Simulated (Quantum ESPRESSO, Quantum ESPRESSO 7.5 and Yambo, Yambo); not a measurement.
# Quasiparticle gap of MgSe (Fm-3m) in Yambo

Wanted: ground state, empty states, screening and self-energy for MgSe (Fm-3m).

Main program and level: Quantum ESPRESSO 7.5 and Yambo 5.3.0; PBE and many-body steps on it, plane waves.

This is a report of a sequence of runs, with most program output left out.

The database entry behind the starting cell differs from later determinations by our own check (0.1 to 0.3 % short, probably kX units), so it need not match the best structure at ambient conditions.

**1. Starting point**

It takes space group Fm-3m (No. 225, cubic). Conventional cell: a = 5.451 Å, b = 5.451 Å, c = 5.451 Å, α = 90.00°, β = 90.00°, γ = 90.00°. Nearest to Mg lie 6 Se at 2.73 Å. Nearest to Se lie 6 Mg at 2.73 Å. Farther neighbours and most contacts between anions are not listed.

The cell and positions come from the Crystallography Open Database and are kept as given unless a step says otherwise.

**2. Ground state**

This step: Quantum ESPRESSO 7.5; DFT, PBE with spin-orbit coupling, plane waves, norm-conserving pseudopotentials.

The ground-state density comes first.

Input file pw.in:

```
&control
  calculation = 'scf'
  prefix = 'x'
  outdir = 'o'
  pseudo_dir = 'pseudo'
/
&system
  ibrav = 0
  nat = 2
  ntyp = 2
  ecutwfc = 78.0
  nbnd = 36
  force_symmorphic = .true.
  noncolin = .true.
  lspinorb = .true.
/
&electrons
  conv_thr = 1e-10
  electron_maxstep = 80
  mixing_beta = 0.5
/
ATOMIC_SPECIES
  Mg 24.305 Mg.upf
  Se 78.971 Se.upf
CELL_PARAMETERS angstrom
  -0.0000000000 2.7255000000 2.7255000000
  2.7255000000 -0.0000000000 2.7255000000
  2.7255000000 2.7255000000 -0.0000000000
ATOMIC_POSITIONS crystal
  Mg 0.0000000000 0.0000000000 0.0000000000
  Se 0.5000000000 0.5000000000 0.5000000000
K_POINTS automatic
  6 6 6 0 0 0
```

Run with:

```bash
OMP_NUM_THREADS=1 mpirun -n 4 pw.x -nk 4 -in pw.in > pw.out
```

It took 18 s on 4 MPI ranks of Arm Neoverse V2, shared host; peak memory 0.44 GiB; 72 s of CPU time.

Numbers from this step:

```yaml
total_energy: -4917.0195 eV
gap: 1.673 eV
k_of_the_valence_top: 0, 0, 0
k_of_the_conduction_bottom: 0, -0.5, -0.5
least_direct_gap: 2.460 eV
```

The gap is indirect, with the least direct gap 0.79 eV higher.

**3. Bands along the symmetry lines**

Levels along a band path, at the cheap level, show where the edges lie and whether the meshes to come will hold them.

Input file pw.in:

```
&control
  calculation = 'bands'
  prefix = 'x'
  outdir = 'o'
  pseudo_dir = 'pseudo'
/
&system
  ibrav = 0
  nat = 2
  ntyp = 2
  ecutwfc = 78.0
  nbnd = 38
  force_symmorphic = .true.
  noncolin = .true.
  lspinorb = .true.
/
&electrons
  conv_thr = 1e-9
  electron_maxstep = 80
  diago_full_acc = .true.
  diago_thr_init = 5e-6
/
ATOMIC_SPECIES
  Mg 24.305 Mg.upf
  Se 78.971 Se.upf
CELL_PARAMETERS angstrom
  -0.0000000000 2.7255000000 2.7255000000
  2.7255000000 -0.0000000000 2.7255000000
  2.7255000000 2.7255000000 -0.0000000000
ATOMIC_POSITIONS crystal
  Mg 0.0000000000 0.0000000000 0.0000000000
  Se 0.5000000000 0.5000000000 0.5000000000
K_POINTS crystal
  50
  0.00000000 0.00000000 0.00000000 1
  0.06250000 0.00000000 0.06250000 1
  0.12500000 0.00000000 0.12500000 1
  0.18750000 0.00000000 0.18750000 1
  0.25000000 0.00000000 0.25000000 1
  0.31250000 0.00000000 0.31250000 1
  0.37500000 0.00000000 0.37500000 1
  0.43750000 0.00000000 0.43750000 1
  0.50000000 0.00000000 0.50000000 1
  0.51562500 0.03125000 0.51562500 1
  0.53125000 0.06250000 0.53125000 1
  0.54687500 0.09375000 0.54687500 1
  0.56250000 0.12500000 0.56250000 1
  0.57812500 0.15625000 0.57812500 1
  0.59375000 0.18750000 0.59375000 1
  0.60937500 0.21875000 0.60937500 1
  0.62500000 0.25000000 0.62500000 1
  0.37500000 0.37500000 0.75000000 1
  0.32812500 0.32812500 0.65625000 1
  0.28125000 0.28125000 0.56250000 1
  0.23437500 0.23437500 0.46875000 1
  0.18750000 0.18750000 0.37500000 1
  0.14062500 0.14062500 0.28125000 1
  0.09375000 0.09375000 0.18750000 1
  0.04687500 0.04687500 0.09375000 1
  0.00000000 0.00000000 0.00000000 1
  0.06250000 0.06250000 0.06250000 1
  0.12500000 0.12500000 0.12500000 1
  0.18750000 0.18750000 0.18750000 1
  0.25000000 0.25000000 0.25000000 1
  0.31250000 0.31250000 0.31250000 1
  0.37500000 0.37500000 0.37500000 1
  0.43750000 0.43750000 0.43750000 1
  0.50000000 0.50000000 0.50000000 1
  0.50000000 0.46875000 0.53125000 1
  0.50000000 0.43750000 0.56250000 1
  0.50000000 0.40625000 0.59375000 1
  0.50000000 0.37500000 0.62500000 1
  0.50000000 0.34375000 0.65625000 1
  0.50000000 0.31250000 0.68750000 1
  0.50000000 0.28125000 0.71875000 1
  0.50000000 0.25000000 0.75000000 1
  0.50000000 0.21875000 0.71875000 1
  0.50000000 0.18750000 0.68750000 1
  0.50000000 0.15625000 0.65625000 1
  0.50000000 0.12500000 0.62500000 1
  0.50000000 0.09375000 0.59375000 1
  0.50000000 0.06250000 0.56250000 1
  0.50000000 0.03125000 0.53125000 1
  0.50000000 0.00000000 0.50000000 1
```

Run time: 16 s. Hardware: 4 MPI ranks; peak memory 0.32 GiB; 62 s of CPU time.

Numbers from this step:

| Property | Result |
| --- | --- |
| gap | 1.673 eV |
| k of the valence top | 0, 0, 0 |
| k of the conduction bottom | 0.5, 0, 0.5 |
| least direct gap | 2.460 eV |

The gap is 1.673 eV, as in the run before at this level.

Electronic bands along the path, in eV, zero at the top of the highest filled band:

| point | band 23 | band 24 | band 25 | band 26 | band 27 | band 28 | band 29 | band 30 |
| --- | --- | --- | --- | --- | --- | --- | --- | --- |
| Γ | 0.00 | 0.00 | 0.00 | 0.00 | 2.46 | 2.46 | 7.31 | 7.31 |
| halfway | -1.29 | -1.29 | -1.06 | -1.06 | 3.93 | 3.93 | 5.00 | 5.00 |
| X | -2.02 | -2.02 | -1.82 | -1.82 | 1.67 | 1.67 | 3.84 | 3.84 |
| halfway | -2.53 | -2.53 | -1.82 | -1.82 | 2.17 | 2.17 | 4.47 | 4.47 |
| U | -3.47 | -3.47 | -1.57 | -1.57 | 2.91 | 2.91 | 6.16 | 6.16 |
| jump to K | -3.47 | -3.47 | -1.57 | -1.57 | 2.91 | 2.91 | 6.16 | 6.16 |
| halfway | -1.71 | -1.71 | -0.41 | -0.41 | 5.21 | 5.21 | 6.29 | 6.29 |
| Γ | 0.00 | 0.00 | 0.00 | 0.00 | 2.46 | 2.46 | 7.31 | 7.31 |
| halfway | -0.59 | -0.59 | -0.32 | -0.32 | 3.99 | 3.99 | 6.95 | 6.95 |
| L | -0.85 | -0.85 | -0.59 | -0.59 | 3.69 | 3.69 | 5.97 | 5.97 |
| halfway | -2.37 | -2.37 | -1.34 | -1.34 | 4.62 | 4.62 | 5.29 | 5.29 |
| W | -3.38 | -3.38 | -2.68 | -2.68 | 4.41 | 4.41 | 6.86 | 6.86 |
| halfway | -2.53 | -2.53 | -2.31 | -2.31 | 2.79 | 2.79 | 4.95 | 4.95 |
| X | -2.02 | -2.02 | -1.82 | -1.82 | 1.67 | 1.67 | 3.84 | 3.84 |

**4. Empty states on the mesh, 4×4×4 mesh, 238 bands**

The sums over transitions need many empty states on a uniform mesh; this step solves for them.

Input file pw.in:

```
&control
  calculation = 'nscf'
  prefix = 'x'
  outdir = 'o'
  pseudo_dir = 'pseudo'
/
&system
  ibrav = 0
  nat = 2
  ntyp = 2
  ecutwfc = 78.0
  nbnd = 238
  force_symmorphic = .true.
  noncolin = .true.
  lspinorb = .true.
/
&electrons
  conv_thr = 1e-9
  electron_maxstep = 80
  diago_full_acc = .true.
  diago_thr_init = 5e-6
/
ATOMIC_SPECIES
  Mg 24.305 Mg.upf
  Se 78.971 Se.upf
CELL_PARAMETERS angstrom
  -0.0000000000 2.7255000000 2.7255000000
  2.7255000000 -0.0000000000 2.7255000000
  2.7255000000 2.7255000000 -0.0000000000
ATOMIC_POSITIONS crystal
  Mg 0.0000000000 0.0000000000 0.0000000000
  Se 0.5000000000 0.5000000000 0.5000000000
K_POINTS automatic
  4 4 4 0 0 0
```

Wall time 32 s (4 MPI ranks); peak memory 0.74 GiB.

Numbers from this step:

```
gap                                                           : 1.673 eV
k of the valence top                                          : 0, 0, 0
k of the conduction bottom                                    : 0, -0.5, -0.5
least direct gap                                              : 2.460 eV
k points computed                                             : 8
lowest point of the top converged band, above the valence top : 96.1557 eV
```

On this mesh the gap is 1.673 eV.

**5. Conversion and set-up**

This step: Yambo 5.3.0; conversion and set-up on PBE with spin-orbit coupling, plane waves, norm-conserving pseudopotentials.

The states are converted to the many-body program's format and the q mesh is built.

Run with:

```bash
(cd o/x.save; p2y > p2y.log; mv SAVE ../..); yambo > setup.log
```

**6. Screening and self-energy, 4×4×4 mesh, 238 bands, screening to 142.9 eV**

G0W0 replaces the xc potential by the self-energy, built once from these orbitals. Only a window of levels is corrected, while the sums run over the empty bands that the input names.

This step: G0W0 on PBE with spin-orbit coupling, plane waves, norm-conserving pseudopotentials.

Input file gw4.in:

```
HF_and_locXC
gw0
dyson
ppa
em1d
rim_cut
RandQpts= 1000000
RandGvec= 1 RL
EXXRLvcs= 78 Ry
VXCRLvcs= 312 Ry
Chimod= "HARTREE"
% BndsRnXp
 1 | 238 |
%
NGsBlkXp= 10.5 Ry
% LongDrXp
 1 | 1 | 1 |
%
% GbndRnge
 1 | 238 |
%
DysSolver= "n"
ExtendOut
PPAPntXp= 27.21138 eV
% QPkrange
 1 | 1 | 23 | 30 |
 7 | 7 | 23 | 30 |
%
```

Run with:

```bash
OMP_NUM_THREADS=1 mpirun -n 4 yambo -F gw4.in -J gw4 -C gw4 > gw4.log
```

Numbers from this step:

```
G0W0 gap on the points computed              : 3.485 eV
starting gap on the mesh                     : 1.673 eV
k of the valence top                         : 0, 0, 0
k of the conduction bottom                   : 0, -0.5, -0.5
least direct G0W0 gap on the computed points : 4.101 eV
Z at the valence top                         : 0.7997
Z at the conduction bottom                   : 0.8190
```

The gap on the mesh goes from 1.67 eV to 3.49 eV, a correction of +1.81 eV.

Limits: finite bands, cutoff and mesh; exchange with frozen shells missing; coarse k mesh. v1 is the top filled band, c1 the lowest empty one. The levels before and after the correction (eV, zero at the valence-band top of each column):

```
           conduction bottom  valence top
Kohn-Sham               1.67         0.00
     G0W0               3.49         0.00
```

```csv
,level,energy (eV)
Kohn-Sham,Γ v3-v1,0.000
Kohn-Sham,Γ c1-c2,2.460
Kohn-Sham,Γ c3,7.307
Kohn-Sham,(0 -0.5 -0.5) v3,-2.024
Kohn-Sham,(0 -0.5 -0.5) v2-v1,-1.818
Kohn-Sham,(0 -0.5 -0.5) c1-c2,1.673
Kohn-Sham,(0 -0.5 -0.5) c3,3.842
G0W0,Γ v3-v1,0.000
G0W0,Γ c1-c2,4.101
G0W0,Γ c3,9.290
G0W0,(0 -0.5 -0.5) v3,-2.017
G0W0,(0 -0.5 -0.5) v2-v1,-1.793
G0W0,(0 -0.5 -0.5) c1-c2,3.485
G0W0,(0 -0.5 -0.5) c3,5.611
```

**7. Where the time went**

Times are wall times on the hardware named with each run, good to a factor of about two.

```
                          step     time  memory (GiB)
                  ground state     18 s          0.44
bands along the symmetry lines     16 s          0.32
      empty states on the mesh     32 s          0.74
```

**8. Outcome**

```
PBE gap              : 1.67 eV, indirect
G0W0 gap on the mesh : 3.49 eV
GW settings          : 4×4×4 mesh, 238 bands, screening to 142.9 eV, Godby-Needs plasmon pole
known limits         : not at the basis limit; exchange with frozen shells missing; coarse k mesh
```

What this shows: G0W0 moves the gap on the mesh from 1.67 eV to 3.49 eV (+1.81 eV), with Z of 0.80 and 0.82 at the edges. Only 2 of the mesh's irreducible points were corrected, so a valley elsewhere could overtake. The dearest step here is «screening and self-energy». Bands and cutoff are finite, so the gap is not at the basis limit. The miss can reach some tenths of an eV and take either sign; the mesh is an error of its own. In the G0W0 run levels were corrected at 2 k points alone, so a gap called «on the mesh» is the least over those, and an edge elsewhere would be missed. The 4×4×4 mesh is coarse for this cell, which bears on the long-range parts of exchange and screening. The norm-conserving file of at least one element keeps a d shell over frozen s and p shells of the same row. Exchange with those shells is missing from the self-energy, an error of 0.3 to 0.9 eV in cases checked, whose sign depends on which edge lies on those atoms.

[Paths, hosts, dates, memory and timing lines, banners, echoed tables and standing remarks are left out of the program output.]

[Logs are printed without paths, hosts, clocks, repeated set-up lines and the standing remarks that a program may print on its own settings, such as how far it seeks lower states.]

[Runs of the session that timed out or met a known fault of the program may be left out.]

[Hosts, paths, dates, database ids (printed as entryN), source tags and the programs' standing remarks are cut or masked in the printed files.]
